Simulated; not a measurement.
# Settings and their price: liquid Na2CO3 at 1140 K (192 atoms)

Density of this cell: 1.97 g/cm³. The cell holds 192 atoms: 32 C, 96 O and 64 Na. Cell: a = 14.193 Å, b = 14.193 Å, c = 14.193 Å, α = 90.0°, β = 90.0°, γ = 90.0°. 64 Na+, 32 CO3 2- placed at random, at 1.97 g/cm³; overlaps pushed apart, then 10 ps at 1540 K with harmonic planar carbonate ions with charges +1 on C and -1 on O; Joung-Cheatham ions (J. Phys. Chem. B 112, 9020 (2008)); charges of ions scaled by 0.8. Snapshot after 20 ps at 1140 K and fixed volume. The starting density is a measured one.

Geometry: as in the input.

Reference run: Kohn-Sham DFT, PBE, PAW (set soft_2), plane waves, cutoff 420 eV, Γ point, fixed occupations.

* r.m.s. force component: 2.089 eV/Å
* pressure: 3.128 GPa
* gap (highest filled to lowest empty level): 1.595 eV
* SCF cycles: 11
* time: 61 s on 16 threads of Arm Neoverse V1, shared host

Variants, in no order:
A. dispersion D3(BJ)
B. cutoff 500 eV
C. own harder PAW set (930 eV)
D. k-mesh 2×2×2

**Question.** Rank the variants by how far their forces lie from the reference's, least first.

D, B, A, C.

| variant | Δ force, r.m.s. (meV/Å) | share of r.m.s. force (%) |
| --- | --- | --- |
| D. k-mesh 2×2×2 | 0.347 | 0.0166 |
| B. cutoff 500 eV | 1.69 | 0.0811 |
| A. dispersion D3(BJ) | 4.21 | 0.202 |
| C. own harder PAW set (930 eV) | 9.29 | 0.445 |

[Hosts, paths, dates, database ids (printed as entryN), source tags and the programs' standing remarks are cut or masked in the printed files.]
